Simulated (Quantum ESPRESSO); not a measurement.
# Band extrema and thermoelectric coefficients of TiO2

Aim: where do the bands of TiO2 have their extrema, how heavy are electrons and holes, and what Seebeck coefficient follows?

Main program and level: Quantum ESPRESSO 7.5; DFT PBEsol, scalar-relativistic, plane waves, GBRV ultrasoft pseudopotentials.

## 1. The starting structure

Symmetry: Fd-3m, No. 227, cubic system. Conventional cell: a = 8.438 Å, b = 8.438 Å, c = 8.438 Å, α = 90.00°, β = 90.00°, γ = 90.00°. Nearest to Ti lie 6 O at 1.99 Å. O has 3 Ti at 1.99 Å nearest. Farther neighbours and most contacts between anions are not listed.

## 2. A first look on a coarse mesh

A cheap first run: it tells metal from semiconductor and sets the mesh and the occupations of what follows.

The input, probe.in:

```
 &control
    calculation='scf',
    prefix='x',
    outdir='./tmp',
    pseudo_dir='./pseudo',
    tprnfor=.true.,
    tstress=.true.,
    verbosity='high',
 /
 &system
    ibrav=0,
    nat=12,
    ntyp=2,
    ecutwfc=45.0,
    ecutrho=270.0,
    occupations='smearing',
    smearing='gaussian',
    degauss=0.01,
 /
 &electrons
    conv_thr=1.0d-07,
    mixing_beta=0.7,
    electron_maxstep=100,
 /
ATOMIC_SPECIES
 Ti     47.8670  Ti.upf
 O      15.9990  O.upf
CELL_PARAMETERS angstrom
     0.000000000    4.219175000    4.219175000
     4.219175000    0.000000000    4.219175000
     4.219175000    4.219175000    0.000000000
ATOMIC_POSITIONS crystal
 Ti     0.625000000   0.625000000   0.125000000
 Ti     0.125000000   0.625000000   0.625000000
 Ti     0.625000000   0.125000000   0.625000000
 Ti     0.625000000   0.625000000   0.625000000
 O      0.390799000   0.390799000   0.390799000
 O      0.390799000   0.827603000   0.390799000
 O      0.390799000   0.390799000   0.827603000
 O      0.827603000   0.390799000   0.390799000
 O      0.859201000   0.859201000   0.422397000
 O      0.422397000   0.859201000   0.859201000
 O      0.859201000   0.422397000   0.859201000
 O      0.859201000   0.859201000   0.859201000
K_POINTS automatic
 4 4 4 0 0 0
```

Command:

```
$ OMP_NUM_THREADS=1 mpirun -n 4 pw.x -nk 4 -in probe.in > probe.out
```

What it wrote:

```text
Program PWSCF v.7.5

     This program is part of the open-source Quantum ESPRESSO suite
     for quantum simulation of materials; please cite
         "P. Giannozzi et al., J. Phys.:Condens. Matter 21 395502 (2009);
         "P. Giannozzi et al., J. Phys.:Condens. Matter 29 465901 (2017);
         "P. Giannozzi et al., J. Chem. Phys. 152 154105 (2020);
     in publications or presentations arising from this work. More details at

     Message from routine setup:
     using ibrav=0 with symmetry is DISCOURAGED, use correct ibrav instead

     G-vector sticks info
     --------------------
     sticks:   dense  smooth     PW     G-vecs:    dense   smooth      PW
     Sum        2383    1573    439                76225    41151    6231

     Using Slab Decomposition

     bravais-lattice index     =            0
     lattice parameter (alat)  =      11.2756  a.u.
     unit-cell volume          =    1013.6995 (a.u.)^3
     number of atoms/cell      =           12
     number of atomic types    =            2
     number of electrons       =        96.00
     number of Kohn-Sham states=           58
     kinetic-energy cutoff     =      45.0000  Ry
     charge density cutoff     =     270.0000  Ry
     scf convergence threshold =      1.0E-07
     mixing beta               =       0.7000
     number of iterations used =            8  plain     mixing
     Exchange-correlation= SLA  PW   PSX  PSC
                           (   1   4  10   8   0   0   0)

     celldm(1)=  11.275645  celldm(2)=   0.000000  celldm(3)=   0.000000
     celldm(4)=   0.000000  celldm(5)=   0.000000  celldm(6)=   0.000000

     crystal axes: (cart. coord. in units of alat)
               a(1) = (   0.000000   0.707107   0.707107 )
               a(2) = (   0.707107   0.000000   0.707107 )
               a(3) = (   0.707107   0.707107   0.000000 )

     reciprocal axes: (cart. coord. in units 2 pi/alat)
               b(1) = ( -0.707107  0.707107  0.707107 )
               b(2) = (  0.707107 -0.707107  0.707107 )
               b(3) = (  0.707107  0.707107 -0.707107 )

     PseudoPot. # 1 for Ti read from file:
     ./pseudo/Ti.upf
     Pseudo is Ultrasoft + core correction, Zval = 12.0
     Using radial grid of  851 points,  6 beta functions with:
                l(1) =   0
                l(2) =   0
                l(3) =   1
                l(4) =   1
                l(5) =   2
                l(6) =   2
     Q(r) pseudized with  6 coefficients,  rinner =    1.000   1.000   1.000
                                                       1.000   1.000

     PseudoPot. # 2 for O  read from file:
     ./pseudo/O.upf
     Pseudo is Ultrasoft + core correction, Zval =  6.0
     Using radial grid of  737 points,  5 beta functions with:
                l(1) =   0
                l(2) =   0
                l(3) =   1
                l(4) =   1
                l(5) =   2
     Q(r) pseudized with  8 coefficients,  rinner =    0.900   0.900   0.900
                                                       0.900   0.900

     atomic species   valence    mass     pseudopotential
     Ti               12.00    47.86700     Ti( 1.00)
     O                 6.00    15.99900     O ( 1.00)

     48 Sym. Ops., with inversion, found (24 have fractional translation)

                                    s                        frac. trans.

      isym =  1     identity

 cryst.   s( 1) = (     1          0          0      )
                  (     0          1          0      )
                  (     0          0          1      )

 cart.    s( 1) = (  1.0000000 -0.0000000  0.0000000 )
                  ( -0.0000000  1.0000000  0.0000000 )
                  ( -0.0000000  0.0000000  1.0000000 )

      isym =  2     180 deg rotation - cart. axis [0,0,1]

 cryst.   s( 2) = (     0          1         -1      )
                  (     1          0         -1      )
                  (     0          0         -1      )

 cart.    s( 2) = ( -1.0000000  0.0000000  0.0000000 )
                  (  0.0000000 -1.0000000  0.0000000 )
                  (  0.0000000 -0.0000000  1.0000000 )

      isym =  3     180 deg rotation - cart. axis [0,1,0]

 cryst.   s( 3) = (     0         -1          1      )
                  (     0         -1          0      )
                  (     1         -1          0      )

 cart.    s( 3) = ( -1.0000000 -0.0000000 -0.0000000 )
                  (  0.0000000  1.0000000 -0.0000000 )
                  (  0.0000000  0.0000000 -1.0000000 )

      isym =  4     180 deg rotation - cart. axis [1,0,0]

 cryst.   s( 4) = (    -1          0          0      )
                  (    -1          0          1      )
                  (    -1          1          0      )

 cart.    s( 4) = (  1.0000000  0.0000000 -0.0000000 )
                  ( -0.0000000 -1.0000000 -0.0000000 )
                  ( -0.0000000 -0.0000000 -1.0000000 )

      isym =  5     180 deg rotation - cart. axis [1,1,0]

 cryst.   s( 5) = (    -1          0          1      )    f =( -0.2500000 )
                  (     0         -1          1      )       ( -0.2500000 )
                  (     0          0          1      )       ( -0.2500000 )

 cart.    s( 5) = ( -0.0000000  1.0000000 -0.0000000 )    f =( -0.3535534 )
                  (  1.0000000 -0.0000000 -0.0000000 )       ( -0.3535534 )
                  (  0.0000000 -0.0000000 -1.0000000 )       ( -0.3535534 )

      isym =  6     180 deg rotation - cart. axis [1,-1,0]

 cryst.   s( 6) = (     0         -1          0      )    f =( -0.2500000 )
                  (    -1          0          0      )       ( -0.2500000 )
                  (     0          0         -1      )       ( -0.2500000 )

 cart.    s( 6) = (  0.0000000 -1.0000000 -0.0000000 )    f =( -0.3535534 )
                  ( -1.0000000  0.0000000 -0.0000000 )       ( -0.3535534 )
                  ( -0.0000000  0.0000000 -1.0000000 )       ( -0.3535534 )

      isym =  7      90 deg rotation - cart. axis [0,0,-1]

 cryst.   s( 7) = (     0          1          0      )    f =( -0.2500000 )
                  (     0          1         -1      )       ( -0.2500000 )
                  (    -1          1          0      )       ( -0.2500000 )

 cart.    s( 7) = (  0.0000000  1.0000000  0.0000000 )    f =( -0.3535534 )
                  ( -1.0000000 -0.0000000  0.0000000 )       ( -0.3535534 )
                  ( -0.0000000 -0.0000000  1.0000000 )       ( -0.3535534 )

      isym =  8      90 deg rotation - cart. axis [0,0,1]

 cryst.   s( 8) = (     1          0         -1      )    f =( -0.2500000 )
[...]
1.0000   1.0000   1.0000   1.0000   1.0000   1.0000   1.0000   1.0000
     1.0000   1.0000   1.0000   1.0000   1.0000   1.0000   1.0000   1.0000
     0.0000   0.0000   0.0000   0.0000   0.0000   0.0000   0.0000   0.0000
     0.0000   0.0000

          k = 0.1768 0.1768-0.1768 (  5168 PWs)   bands (ev):

   -50.5560 -50.4970 -50.4892 -50.4892 -27.3241 -27.0677 -27.0580 -27.0580
   -26.9145 -26.9145 -26.7845 -26.7845 -26.7651 -26.7522 -26.6862 -26.6862
[...]
9.3714   9.3715

     occupation numbers
[...]
0.0000   0.0000

          k =-0.3536-0.3536 0.3536 (  5168 PWs)   bands (ev):

[...]
9.3743   9.3743

     occupation numbers
[...]
0.0000   0.0000

          k = 0.3536 0.0000 0.0000 (  5105 PWs)   bands (ev):

[...]
9.3250   9.4475

     occupation numbers
[...]
0.0000   0.0000

          k =-0.1768-0.5303 0.5303 (  5179 PWs)   bands (ev):

[...]
9.3428   9.4385

     occupation numbers
[...]
0.0000   0.0000

          k = 0.0000-0.3536 0.3536 (  5190 PWs)   bands (ev):

[...]
9.3371   9.3640

     occupation numbers
[...]
0.0000   0.0000

          k =-0.7071 0.0000 0.0000 (  5138 PWs)   bands (ev):

[...]
9.4727   9.4727

     occupation numbers
[...]
0.0000   0.0000

          k =-0.7071 0.3536 0.0000 (  5180 PWs)   bands (ev):

[...]
8.5791   8.5791   8.6476   8.6476   9.1064   9.1064   9.2798   9.2798
     9.4740   9.4740

     occupation numbers
     1.0000   1.0000   1.0000   1.0000   1.0000   1.0000   1.0000   1.0000
     1.0000   1.0000   1.0000   1.0000   1.0000   1.0000   1.0000   1.0000
     1.0000   1.0000   1.0000   1.0000   1.0000   1.0000   1.0000   1.0000
     1.0000   1.0000   1.0000   1.0000   1.0000   1.0000   1.0000   1.0000
     1.0000   1.0000   1.0000   1.0000   1.0000   1.0000   1.0000   1.0000
     1.0000   1.0000   1.0000   1.0000   1.0000   1.0000   1.0000   1.0000
     0.0000   0.0000   0.0000   0.0000   0.0000   0.0000   0.0000   0.0000
     0.0000   0.0000

     the Fermi energy is     6.4218 ev

!    total energy              =    -735.83222303 Ry
     estimated scf accuracy    <       0.00000010 Ry
     smearing contrib. (-TS)   =      -0.00000000 Ry
     internal energy E=F+TS    =    -735.83222303 Ry

     The total energy is F=E-TS. E is the sum of the following terms:
     one-electron contribution =    -438.37860120 Ry
     hartree contribution      =     255.45527215 Ry
     xc contribution           =    -128.70324618 Ry
     ewald contribution        =    -424.20564779 Ry

     convergence has been achieved in  11 iterations

     negative rho (up, down):  4.335E-03 0.000E+00

     Forces acting on atoms (cartesian axes, Ry/au):

     atom    1 type  1   force =    -0.00000000   -0.00000000    0.00000000
     atom    2 type  1   force =     0.00000000   -0.00000000   -0.00000000
     atom    3 type  1   force =    -0.00000000    0.00000000   -0.00000000
     atom    4 type  1   force =    -0.00000000    0.00000000    0.00000000
     atom    5 type  2   force =     0.00932580    0.00932580    0.00932580
     atom    6 type  2   force =    -0.00932580    0.00932580   -0.00932580
     atom    7 type  2   force =    -0.00932580   -0.00932580    0.00932580
     atom    8 type  2   force =     0.00932580   -0.00932580   -0.00932580
     atom    9 type  2   force =     0.00932580    0.00932580   -0.00932580
     atom   10 type  2   force =    -0.00932580    0.00932580    0.00932580
     atom   11 type  2   force =     0.00932580   -0.00932580    0.00932580
     atom   12 type  2   force =    -0.00932580   -0.00932580   -0.00932580
     The non-local contrib.  to forces
     atom    1 type  1   force =     0.00000000    0.00000000   -0.00000000
     atom    2 type  1   force =    -0.00000000    0.00000000    0.00000000
     atom    3 type  1   force =    -0.00000000    0.00000000   -0.00000000
     atom    4 type  1   force =    -0.00000000    0.00000000    0.00000000
[...]
The ionic contribution  to forces
[...]
The local contribution  to forces
[...]
The core correction contribution to forces
[...]
The Hubbard contrib.    to forces
[...]
The SCF correction term to forces
[...]
atom    5 type  2   force =     0.00009495    0.00009495    0.00009495
     atom    6 type  2   force =    -0.00009495    0.00009495   -0.00009495
     atom    7 type  2   force =    -0.00009495   -0.00009495    0.00009495
     atom    8 type  2   force =     0.00009495   -0.00009495   -0.00009495
     atom    9 type  2   force =     0.00009495    0.00009495   -0.00009495
     atom   10 type  2   force =    -0.00009495    0.00009495    0.00009495
     atom   11 type  2   force =     0.00009495   -0.00009495    0.00009495
     atom   12 type  2   force =    -0.00009495   -0.00009495   -0.00009495

     Total force =     0.045687     Total SCF correction =     0.000465

     Computing stress (Cartesian axis) and pressure

     negative rho (up, down):  4.335E-03 0.000E+00
          total   stress  (Ry/bohr**3)                   (kbar)     P=      -64.79
  -0.00044043   0.00000000   0.00000000          -64.79        0.00        0.00
   0.00000000  -0.00044043   0.00000000            0.00      -64.79        0.00
   0.00000000   0.00000000  -0.00044043            0.00        0.00      -64.79

     kinetic stress (kbar)  21034.44      0.00      0.00
                                0.00  21034.44      0.00
                                0.00      0.00  21034.44

     local   stress (kbar) -12570.53      0.00      0.00
                                0.00 -12570.53      0.00
                                0.00      0.00 -12570.53

     nonloc. stress (kbar)   5325.42      0.00     -0.00
                                0.00   5325.42     -0.00
                               -0.00     -0.00   5325.42

     hartree stress (kbar)  12356.97     -0.00     -0.00
                               -0.00  12356.97     -0.00
                               -0.00     -0.00  12356.97

     exc-cor stress (kbar)  -3256.41      0.00     -0.00
                                0.00  -3256.41     -0.00
                               -0.00     -0.00  -3256.41

     corecor stress (kbar)  -2434.85     -0.00     -0.00
                               -0.00  -2434.85     -0.00
                               -0.00     -0.00  -2434.85

     ewald   stress (kbar) -20519.82     -0.00     -0.00
                               -0.00 -20519.82      0.00
                               -0.00      0.00 -20519.82

     hubbard stress (kbar)      0.00      0.00      0.00
                                0.00      0.00      0.00
                                0.00      0.00      0.00

     DFT-D   stress (kbar)      0.00      0.00      0.00
[...]
XDM     stress (kbar)      0.00      0.00      0.00
[...]
dft-nl  stress (kbar)      0.00      0.00      0.00
                                0.00      0.00      0.00
                                0.00      0.00      0.00

     TS-vdW  stress (kbar)      0.00      0.00      0.00
                                0.00      0.00      0.00
                                0.00      0.00      0.00

     MDB     stress (kbar)      0.00      0.00      0.00
                                0.00      0.00      0.00
                                0.00      0.00      0.00

     3D-RISM stress (kbar)      0.00      0.00      0.00
                                0.00      0.00      0.00
                                0.00      0.00      0.00

     Writing all to output data dir ./tmp/x.save/ :
     XML data file, charge density, pseudopotentials, collected wavefunctions

   JOB DONE.
```

Run time: 31 s. Hardware: 4 MPI ranks of Arm Neoverse V1, shared host; peak memory 0.19 GiB.

This step gave:

| Property | Result |
| --- | --- |
| free energy | -10011.5074 eV |
| energy per atom | -834.2923 eV |
| volume per atom | 12.52 Å³ |
| pressure | -6.479 GPa |
| gap on the ground-state mesh | 1.760 eV |

Force by atom:

```csv
atom,x (eV/Å),y (eV/Å),z (eV/Å),size
Ti1,0.000,0.000,0.000,0.000
Ti2,0.000,0.000,0.000,0.000
Ti3,0.000,0.000,0.000,0.000
Ti4,0.000,0.000,0.000,0.000
O5,0.240,0.240,0.240,0.415
O6,-0.240,0.240,-0.240,0.415
O7,-0.240,-0.240,0.240,0.415
O8,0.240,-0.240,-0.240,0.415
O9,0.240,0.240,-0.240,0.415
O10,-0.240,0.240,0.240,0.415
O11,0.240,-0.240,0.240,0.415
O12,-0.240,-0.240,-0.240,0.415
```

The cell starts stretched (-6.5 GPa), and the mesh shows a gap of 1.76 eV.

(Part 1 of 7 ends here.)

[Launcher and loader lines and one remark on files are left out of these logs.]

[Logs are printed without paths, hosts, clocks, repeated set-up lines and the standing remarks that a program may print on its own settings, such as how far it seeks lower states.]

[Hosts, paths, dates, database ids (printed as entryN), source tags and the programs' standing remarks are cut or masked in the printed files.]
